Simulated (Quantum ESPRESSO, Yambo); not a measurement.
# Excitons of AlAs (F-43m): kernels and approximations, part 3 of 3

Wanted: excitons and ε₂ of AlAs (F-43m), with cost.

Quantum ESPRESSO 7.5 and Yambo 5.3.0; PBE and many-body steps on it, plane waves. Known limits of the many-body steps: not at the basis limit; no spin-orbit coupling; coarse k mesh; bindings not settled in the k mesh.

So far. Step 10 (Finite momentum (q 3)): The lowest state lies at 2.748 eV.

## Step 12: Bands beyond the database

Level of this step: Bethe-Salpeter equation on PBE with a scissors shift, plane waves, norm-conserving pseudopotentials (Yambo).

bse10.in reads:

```
optics
bss
bse
em1s
dipoles
rim_cut
RandQpts= 1000000
RandGvec= 1 RL
Chimod= "HARTREE"
BSKmod= "SEX"
BSEmod= "resonant"
BSSmod= "d"
BSENGexx= 30 Ry
BSENGBlk= 6 Ry
% BSEQptR
 1 | 1 |
%
% BSEBands
 13 | 222 |
%
% BEnRange
 0 | 6 | eV
%
% BDmRange
 0.1 | 0.1 | eV
%
BEnSteps= 121
% BLongDir
 1 | 0 | 0 |
%
% BndsRnXs
 1 | 100 |
%
NGsBlkXs= 6 Ry
% LongDrXs
 1 | 1 | 1 |
%
% KfnQP_E
 0.792 | 1.0 | 1.0 |
%
WRbsWF
```

Launch:

```
$ OMP_NUM_THREADS=1 mpirun -n 4 yambo -F bse10.in -J bse10,bse3_W -C bse10 > bse10.log
```

Output:

```text
 Yambo, version 5.3.0

 [02] CORE Variables Setup
 =========================

  [... cell, symmetries and grids as in the set-up ...]

  [02.05] Energies & Occupations
  ==============================

  [X] === General ===
  [X] Electronic Temperature                        :  0.000000  0.000000 [eV K]
  [X] Bosonic    Temperature                        :  0.000000  0.000000 [eV K]
  [X] Finite Temperature mode                       : no
  [X] El. density                                   :  0.57332E+24 [cm-3]
  [X] Fermi Level                                   :  6.999082 [eV]

  [X] === Gaps and Widths ===
  [X] Conduction Band Min                           :  1.438227 [eV]
  [X] Valence Band Max                              :  0.000000 [eV]
  [X] Filled Bands                                  :  13
  [X] Empty Bands                                   :   14  202
  [X] Direct Gap                                    :  2.050208 [eV]
  [X] Direct Gap localized at k                     :  1
  [X] Indirect Gap                                  :  1.438227 [eV]
  [X] Indirect Gap between kpts                     :   1   7
  [X] Last valence band width                       :  2.822586 [eV]
  [X] 1st conduction band width                     :  2.893526 [eV]

 [03] Transferred momenta grid and indexing
 ==========================================

 IBZ Q-points                                      :   8
 BZ  Q-points                                      :   64

 K/Q-points units:
 rlu = crystal or reduced units; cc = cartesian coordinates; iku = interal k-units

 Q [1]          [rlu]:  0.000000  0.000000  0.000000
 Q [2]          [rlu]:  0.81056E-17  0.81056E-17  0.25000
 Q [3]          [rlu]: -0.16211E-16 -0.16211E-16 -0.50000
[...]
5.08383   9.67874   9.83606   9.83606  12.24651  12.24651  12.24651  15.71181
[...]
Eqp @ K [2]
[...]
Eqp @ K [3]
[...]
Eqp @ K [4]
[...]
Eqp @ K [5]
[...]
[... 2 further k-points ...]
  Eqp @ K [8]
[...]
7.65326  12.19027  13.96026  14.18392  14.80069  17.09245  17.84982  18.60436
   19.00458  19.83715  20.86960  21.03752  22.37407  23.88019  25.09532  27.30266

 [06] Dipoles
 ============

  [06.01] Setup: observables and procedures
  =========================================

  [WARNING] [r,Vnl^pseudo] included in position and velocity dipoles.

  [WARNING] In case H contains other non local terms, these are neglected

 [07] Static Dielectric Matrix
 =============================

 [08] Bethe Salpeter Equation driver
 ===================================

  [08.01] Bethe Salpeter Equation @q1
  ===================================

   [08.01.01] Transition pre-analysis @q1
   ======================================

   [08.01.02] Transition Groups build-up @q1
   =========================================

   [BSK] Transition groups (total):  16
   [BSK] Size (resonant):  12622
   [BSK]         (total):  12622
   [BSK] N. of matrices :  1

   [08.01.03] Loading Dipoles @q1
   ==============================

   [RD./bse3_W//ndb.dipoles]-------------------------------------------------------
    Brillouin Zone Q/K grids (IBZ/BZ)                :    8   64    8   64
    RL vectors                                       :   6183 [WF]
    Electronic Temperature                           :  0.000000 [K]
    Bosonic    Temperature                           :  0.000000 [K]
    *ERR*DIP band range                              :    1  100
    DIP band range limits                            :  13  14
    DIP e/h energy range                             : -1.000000 -1.000000 [eV]
    RL vectors in the sum                            :   6183

[ERROR] STOP signal received while in[08.01.03] Loading Dipoles @q1
[ERROR] [DIP] Header not correct or missing while reading dipoles
```

The run stopped with an error.

The program's words: [ERROR] STOP signal received while in[08.01.03] Loading Dipoles @q1 [ERROR] [DIP] Header not correct or missing while reading dipoles

The fault put into this input: bands beyond the database.

## Step 13: Empty states on the mesh, 6×6×6 mesh, 60 bands

This step: Quantum ESPRESSO 7.5; DFT, PBE, plane waves, norm-conserving pseudopotentials.

pw.in reads:

```
&control
  calculation = 'nscf'
  prefix = 'x'
  outdir = 'o'
  pseudo_dir = 'pseudo'
/
&system
  ibrav = 0
  nat = 2
  ntyp = 2
  ecutwfc = 100.0
  nbnd = 60
  force_symmorphic = .true.
/
&electrons
  conv_thr = 1e-9
  electron_maxstep = 80
  diago_full_acc = .true.
  diago_thr_init = 5e-6
/
ATOMIC_SPECIES
  Al 26.982 Al.upf
  As 74.922 As.upf
CELL_PARAMETERS angstrom
  0.0000000000 2.8304000000 2.8304000000
  2.8304000000 0.0000000000 2.8304000000
  2.8304000000 2.8304000000 -0.0000000000
ATOMIC_POSITIONS crystal
  Al 0.0000000000 0.0000000000 0.0000000000
  As 0.2500000000 0.2500000000 0.2500000000
K_POINTS automatic
  6 6 6 0 0 0
```

Launch:

```
$ OMP_NUM_THREADS=1 mpirun -n 4 pw.x -nk 4 -in pw.in > pw.out
```

Output:

```text
[banner, memory and clock lines left out]
Program PWSCF v.7.5 starts

     Atomic positions and unit cell read from directory:
     o/x.save/

     Message from routine setup:
     using ibrav=0 with symmetry is DISCOURAGED, use correct ibrav instead

     G-vector sticks info

     bravais-lattice index     =            0
     lattice parameter (alat)  =       7.5642  a.u.
     unit-cell volume          =     306.0343 (a.u.)^3
     number of atoms/cell      =            2
     number of atomic types    =            2
     number of electrons       =        26.00
[...]
52.8071  53.8124  53.8124  54.7329

          k = 0.2357 0.2357-0.2357 (  5159 PWs)   bands (ev):

  -176.9881-120.3709-120.3709-120.3709 -27.3875 -27.3870 -27.3870 -27.3770
[...]
40.5820  42.5876  43.4992  46.1297  46.1297  46.6567  46.6567  47.0142
    48.6599  48.7516  48.7516  51.2040  54.1071  54.1071  55.3484  55.3484
    56.2595  57.7950  57.7950  58.3614

          k =-0.3536-0.3536 0.3536 (  5168 PWs)   bands (ev):

     [... further k-points ...]

     highest occupied, lowest unoccupied level (ev):     6.9991    8.4373

     XML data file, pseudopotentials, collected wavefunctions
```

Elapsed: 8.3 s, on 4 MPI ranks; peak memory 0.33 GiB; 33 s of CPU time.

Numbers from this step:

* gap: 1.438 eV
* k of the valence top: 0, 0, 0
* k of the conduction bottom: 0, -0.5, -0.5
* least direct gap: 2.050 eV
* k points computed: 16
* lowest point of the top converged band, above the valence top: 46.90 eV

On this mesh the gap is 1.438 eV.

## Step 14: Conversion and set-up

This step: Yambo 5.3.0; conversion and set-up on PBE, plane waves, norm-conserving pseudopotentials.

Launch:

```
$ (cd o/x.save; p2y > p2y.log; mv SAVE ../..); yambo > setup.log
```

Output:

```text
 Yambo, version 5.3.0

 [02] CORE Variables Setup
 =========================

  [02.01] Unit cells
  ==================

  Cell kind             :  FCC
  Atoms in the cell     :  Al  As
  number of Al atoms    :  1
  number of As atoms    :  1

  List of atomic masses
  Mass of Al    :  26.98200
  Mass of As    :  74.92200

  List of atomic coordinates    : [cc]
  Al1       :  0.000000  0.000000  0.000000  order 1
  As1       :  2.674340  2.674340  2.674340  order 2

  Alat factors          :  5.348681  5.348681  5.348681 [a.u.]
  Direct lattice volume :  306.0343 [a.u.]
[...]
Q [ 1]         [rlu]:  0.000000  0.000000  0.000000
 Q [ 2]         [rlu]: -0.79762E-17  0.59016E-17  0.16667
 Q [ 3]         [rlu]: -0.15952E-16  0.11803E-16  0.33333
[...]
Q [ 8]         [rlu]: -0.16211E-16  0.16667     -0.33333
 Q [ 9]         [rlu]: -0.11803E-16  0.16667     -0.16667
 Q [10]         [rlu]: -0.12963E-16  0.33333      0.33333
     [... 4 further rows ...]
 Q [15]         [rlu]:  0.166667  0.333333 -0.333333
 Q [16]         [rlu]:  0.166667 -0.500000 -0.333333

  [03.01] X indexes
  =================

   [03.01.01] Sigma indexes
   ========================

 [06] Game Over & Game summary
```

## Step 15: k mesh (6×6×6)

This step: Bethe-Salpeter equation on PBE with a scissors shift, plane waves, norm-conserving pseudopotentials.

bse12.in, as its differences from bse10.in of step 12:

```diff
@@ -13,3 +13,3 @@
 BSENGexx= 30 Ry
-BSENGBlk= 6 Ry
+BSENGBlk= 4 Ry
 % BSEQptR
@@ -18,3 +18,3 @@
 % BSEBands
- 13 | 222 |
+ 11 | 17 |
 %
@@ -31,5 +31,5 @@
 % BndsRnXs
- 1 | 100 |
+ 1 | 60 |
 %
-NGsBlkXs= 6 Ry
+NGsBlkXs= 4 Ry
 % LongDrXs
```

Launch:

```
$ OMP_NUM_THREADS=1 mpirun -n 4 yambo -F bse12.in -J bse12 -C bse12 > bse12.log
```

Output:

```text
 Yambo, version 5.3.0

 [02] CORE Variables Setup
 =========================

  [... cell, symmetries and grids as in the set-up ...]

  [02.05] Energies & Occupations
  ==============================

  [X] === General ===
  [X] Electronic Temperature                        :  0.000000  0.000000 [eV K]
  [X] Bosonic    Temperature                        :  0.000000  0.000000 [eV K]
  [X] Finite Temperature mode                       : no
  [X] El. density                                   :  0.57332E+24 [cm-3]
[...]
[08.01.04] Independent Particles properties @q1
   ===============================================

   ==========================================================

   [BSE] Exchange components :   893
   [BSE] Correlation components :   59  259

    [08.01.05.01] Screened interaction header I/O
    =============================================

    [08.01.05.02] Main kernel loop
    ==============================

    [08.01.05.03] Wave-Function Phases
    ==================================

    [BSE] WF phases found       :  64.99256 [o/o]

   [08.01.06] BSE solver(s) @q1
   ============================

   [08.01.07] Diago Solver @q1
   ===========================

 [11] Game Over & Game summary
```

Numbers from this step:

```
transitions in the window                                      : 2592
direct gap of the transition levels                            : 2.842 eV
lowest state                                                   : 2.677 eV
first strong exciton (over a fiftieth of the strongest listed) : 2.677 eV
binding of the lowest state below the direct gap               : 0.1655 eV
Coulomb term of one mesh cell                                  : 0.1877 eV
```

The binding is 0.88 times the screened Coulomb term of one mesh cell (0.19 eV), so it is not shown settled.

The lowest state lies at 2.677 eV, 0.165 eV under the direct gap.

## Step 16: The runs together

```tsv
run	mesh	transitions	broadening (eV)	direct gap (eV)	lowest state (eV)	binding (eV)	mesh cell's term (eV)	tallest peak (eV)	height
excitons	4×4×4	768	0.1	2.842	2.665	0.177	0.201	3.50	93.6
levels from G0W0	4×4×4	768	0.1	2.842	2.665	0.177	0.201	3.50	94.2
triplet (no exchange term)	4×4×4	768	0.1	2.842	2.636	0.206	0.201	-	-
beyond Tamm-Dancoff	4×4×4	768	0.1	2.842	2.664	0.178	0.201	3.50	90.1
finite momentum (q 2)	4×4×4	768	0.1	-	3.109	-	-	5.45	15.9
finite momentum (q 3)	4×4×4	768	0.1	-	2.748	-	-	-	-
RPA with local fields (no direct term)	4×4×4	768	0.1	2.842	-	-	-	5.15	65.4
k mesh (6×6×6)	6×6×6	2592	0.1	2.842	2.677	0.165	0.188	4.55	57.1
```

## Step 17: Outcome

```yaml
excitons: lowest state 2.665 eV (not settled in the k mesh)
levels_from_g0w0: lowest state 2.665 eV (not settled in the k mesh)
triplet_no_exchange_term: lowest state 2.636 eV (not settled in the k mesh)
beyond_tamm_dancoff: lowest state 2.664 eV (not settled in the k mesh)
finite_momentum_q_2: lowest state 3.109 eV (not settled in the k mesh)
finite_momentum_q_3: lowest state 2.748 eV (not settled in the k mesh)
rpa_with_local_fields_no_direct_term: tallest peak 5.2 eV
k_mesh_6x6x6: lowest state 2.677 eV (not settled in the k mesh)
```

On the 4×4×4 mesh the lowest exciton lies at 2.665 eV, 0.177 eV below the direct gap; one cell of the mesh carries a screened Coulomb term of 0.20 eV, so this binding is not shown settled. Levels from G0W0, against «excitons (4×4×4)»: the lowest state stays within 0.01 eV (keys changed: KfnQP_E, BEnRange and BEnSteps). Triplet (no exchange term), against «excitons (4×4×4)»: the lowest state moves by −0.029 eV (keys changed: BSENGexx, BEnRange and BEnSteps). Triplets are dark. Beyond Tamm-Dancoff, against «excitons (4×4×4)»: the lowest state stays within 0.01 eV (keys changed: BSEmod, BEnRange and BEnSteps). Finite momentum (q 2), against «excitons (4×4×4)»: the lowest state moves by +0.444 eV (keys changed: BSEQptR, BEnRange and BEnSteps). Finite momentum (q 3), against «excitons (4×4×4)»: the lowest state moves by +0.083 eV (keys changed: BSEQptR, BEnRange and BEnSteps). RPA with local fields (no direct term), against «excitons (4×4×4)»: the tallest peak goes from 3.50 eV to 5.15 eV (keys changed: BSKmod, BSSmod and BSHayTrs). k mesh (6×6×6), against «excitons (4×4×4)»: the lowest state moves by +0.012 eV (keys changed: BndsRnXs, NGsBlkXs, BSENGBlk, BEnRange, BEnSteps and the mesh). A rigid shift treats all transitions alike. In the G0W0 table the openings from the upper filled bands to the empty bands at the same k run from +0.65 to +1.16 eV (median +0.89), where the shift is +0.79 eV, so peaks stand off by such differences. Lines within a few meV of each other can be one level split by numerical noise, or distinct levels. Screening is static and electronic alone, and only transitions inside the band window count. The 4×4×4 mesh is coarse for this cell, which bears on the long-range parts of exchange and screening. The many-body steps are scalar-relativistic: spin-orbit coupling is not in them.

[Paths, hosts, dates, memory and timing lines, banners, echoed tables and standing remarks are left out of the program output.]

[Logs are printed without paths, hosts, clocks, repeated set-up lines and the standing remarks that a program may print on its own settings, such as how far it seeks lower states.]

[Runs of the session that timed out or met a known fault of the program may be left out.]

[Hosts, paths, dates, database ids (printed as entryN), source tags and the programs' standing remarks are cut or masked in the printed files.]
